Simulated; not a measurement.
# Dielectric function and optical constants of ZnS, part 2 of 2

Wanted: where ZnS starts to absorb, how strongly, and its refractive index. The cell comes from an older database entry, whose edges can differ from later determinations, mostly by under a per cent.

DFT, PBE, plane-wave PAW, default files, scalar-relativistic, independent-particle optical response without local fields.

So far. Step 2 (Ground state and bands): There is a gap, 2.11 eV on the path, so no carriers' term is needed. The cell is left with a pressure of 1.6 GPa, as it stands unrelaxed at this level.

The database entry behind the starting cell differs from later determinations by our own check (about 0.1 % short), so it need not match the best structure at ambient conditions.

**3. Spectrum (continued)**

Loss function −Im 1/ε at q → 0, any direction against energy loss; read off at these points:

energy loss (eV), loss function −Im 1/ε at q → 0, any direction and a bar:
```
     1.50       0.00 
     2.00       0.00 
     2.50       0.01 
     3.00       0.02 
     3.50       0.02 
     4.00       0.03 
     4.50       0.06 #
     5.00       0.06 #
     5.50       0.04 
     6.00       0.05 #
     6.50       0.10 #
     7.00       0.15 ##
     7.50       0.10 #
     8.00       0.11 #
     8.50       0.14 ##
     9.00       0.17 ##
     9.50       0.22 ###
    10.00       0.31 ####
    10.50       0.28 ####
    11.00       0.28 ####
    11.50       0.40 #####
    12.00       0.45 ######
    12.50       0.43 #####
    13.00       0.57 #######
    13.50       0.62 ########
    14.00       0.65 ########
    14.50       0.89 ###########
    15.00       1.29 ################
    15.50       1.59 ####################
    16.00       2.22 ############################
    16.50       2.21 ############################
    17.00       2.19 ############################
    17.50       2.35 ##############################
    18.00       2.12 ###########################
    18.35       2.30 #############################
    18.50       2.00 #########################
    19.00       1.43 ##################
    19.50       1.83 #######################
    19.75       2.31 #############################
    20.00       2.04 ##########################
```

The reflectivity at normal incidence, any direction by photon energy; read off at these points:

photon energy (eV), reflectivity at normal incidence, any direction (%) and a bar from the least value:
```
     0.00       18.5 #######
     0.50       18.6 #######
     1.00       19.0 #######
     1.50       19.8 ########
     2.00       21.4 #########
     2.50       22.7 ##########
     3.00       23.6 ##########
     3.50       25.5 ############
     4.00       29.9 ###############
     4.50       29.6 ##############
     5.00       28.1 #############
     5.50       32.4 ################
     6.00       52.9 ##############################
     6.50       44.9 #########################
     7.00       32.7 #################
     7.50       43.7 ########################
     8.00       48.5 ###########################
     8.30       49.2 ############################
     8.50       49.1 ###########################
     9.00       48.7 ###########################
     9.50       47.5 ##########################
    10.00       38.4 ####################
    10.50       38.4 ####################
    11.00       46.1 #########################
    11.15       46.5 ##########################
    11.50       41.0 ######################
    12.00       36.9 ###################
    12.50       42.6 #######################
    13.00       39.4 #####################
    13.50       36.4 ###################
    14.00       41.1 ######################
    14.25       45.4 #########################
    14.50       42.7 #######################
    15.00       36.3 ###################
    15.50       32.3 ################
    16.00       28.3 ##############
    16.50       21.0 #########
    17.00       18.5 #######
    17.50       16.3 ######
    18.00       13.8 ####
    18.50       10.7 ##
    19.00        7.9 
    19.50       12.2 ###
    20.00       10.7 ##
```

Values under 1 per cm are given as 1. Absorption coefficient, any direction against photon energy:

| photon energy (eV) | absorption coefficient, any direction (1/cm) |
| --- | --- |
| 0.000 | 1 |
| 0.500 | 1 |
| 1.000 | 1 |
| 1.500 | 1 |
| 2.000 | 527 |
| 2.500 | 38038 |
| 3.000 | 64861 |
| 3.500 | 1.0e5 |
| 4.000 | 2.0e5 |
| 4.500 | 4.7e5 |
| 5.000 | 4.6e5 |
| 5.500 | 4.7e5 |
| 6.000 | 1.9e6 |
| 6.500 | 1.5e6 |
| 7.000 | 1.2e6 |
| 7.500 | 1.7e6 |
| 8.000 | 1.9e6 |
| 8.500 | 1.8e6 |
| 9.000 | 1.8e6 |
| 9.500 | 1.6e6 |
| 10.000 | 1.5e6 |
| 10.500 | 1.6e6 |
| 11.000 | 1.7e6 |
| 11.500 | 1.5e6 |
| 12.000 | 1.5e6 |
| 12.500 | 1.5e6 |
| 13.000 | 1.4e6 |
| 13.500 | 1.4e6 |
| 14.000 | 1.4e6 |
| 14.500 | 1.2e6 |
| 15.000 | 1.1e6 |
| 15.500 | 1.0e6 |
| 16.000 | 8.5e5 |
| 16.500 | 8.0e5 |
| 17.000 | 7.8e5 |
| 17.500 | 6.9e5 |
| 18.000 | 6.9e5 |
| 18.500 | 5.4e5 |
| 19.000 | 6.8e5 |
| 19.500 | 7.9e5 |
| 20.000 | 5.3e5 |

Optical constants at common wavelengths, from n + ik = √ε:

```csv
wavelength (nm),n,k,R (%),1/α
1550,2.53,0.000,18.8,over 1 mm
1064,2.56,0.000,19.2,over 1 mm
633,2.70,0.001,21.2,60 µm
405,2.88,0.220,23.7,146 nm
365,2.97,0.266,25.0,109 nm
308,3.36,0.528,30.4,46 nm
248,2.94,0.915,28.1,22 nm
```

Rows near the edge hang on the gap, which this functional as a rule makes too small, and phonon-assisted absorption is left out.

Through 1 µm of it, D65 light comes out orange (x = 0.603, y = 0.385; 19 % transmitted). A larger true gap would move the edge to shorter wavelengths and change the colour.

The f-sum over the summed bands holds 8.9 of the cell's 18 electrons outside the frozen cores, 2 of which lie in bands more than 12 eV below the Fermi level, whose transitions come at higher energies. Up to 20 eV the strength has a mean oscillator energy of 7.1 eV, close to the main peak.

**4. Outcome**

```json
{
 "gap on the path": "2.11 eV",
 "least direct gap on the path": "2.11 eV",
 "electronic dielectric constant ε∞, mean over x, y and z (by symmetry where fewer were run) (independent particles)": "6.30",
 "absorption onset, first axis (α over 10⁴ cm⁻¹, or the direct gap if that lies higher)": "2.14 eV",
 "main peak of Im epsilon, first axis": "5.94 eV",
 "photocurrent from vertical transitions in a film 500 nm thick on a perfect mirror (two passes), AM1.5G, no front reflection, all carriers collected": "11.3 mA/cm²"
}
```

**Reading.** At this level (PBE, independent particles) ZnS has ε∞ = 6.30 and n = 2.53 at 1550 nm; absorption sets in near 2.1 eV, and Im ε peaks at 5.9 eV. The gap on the path is direct, 2.11 eV. The absorption coefficient passes 10⁴ cm⁻¹ at 2.14 eV, inside the visible range. Distinct maxima of Im ε, read by a parabola through the highest points, lie at 4.29 eV (6.7), 5.94 eV (22) and 7.40 eV (11). The f-sum over the summed bands holds 8.9 of the cell's 18 electrons outside the frozen cores, 2 of which lie in bands more than 12 eV below the Fermi level, whose transitions come at higher energies. Up to 20 eV the strength has a mean oscillator energy of 7.1 eV, close to the main peak. Through 1 µm of it, D65 light comes out orange (x = 0.603, y = 0.385; 19 % transmitted). A larger true gap would move the edge to shorter wavelengths and change the colour. Excitons and phonon-assisted transitions are missing, and so are local fields; PBE gaps are as a rule too small, which pulls the onset down and ε∞ up. In the base run ε includes the program's bounded estimate of what the bands above those summed add.

Wall times in the study that this comes from, which may hold more runs than are used here (PBE, ZnS, 2 atoms, k-mesh 7×7×7, cutoff 420 eV), all on 4 threads of Arm Neoverse V2, shared host:

| run | dense mesh | wall time |
| --- | --- | --- |
| SCF and bands | – | 0.87 s |
| SCF and optical response | 10×10×10 | 6.3 s |

[Logs are printed without paths, hosts, clocks, repeated set-up lines and the standing remarks that a program may print on its own settings, such as how far it seeks lower states.]

[Hosts, paths, dates, database ids (printed as entryN), source tags and the programs' standing remarks are cut or masked in the printed files.]
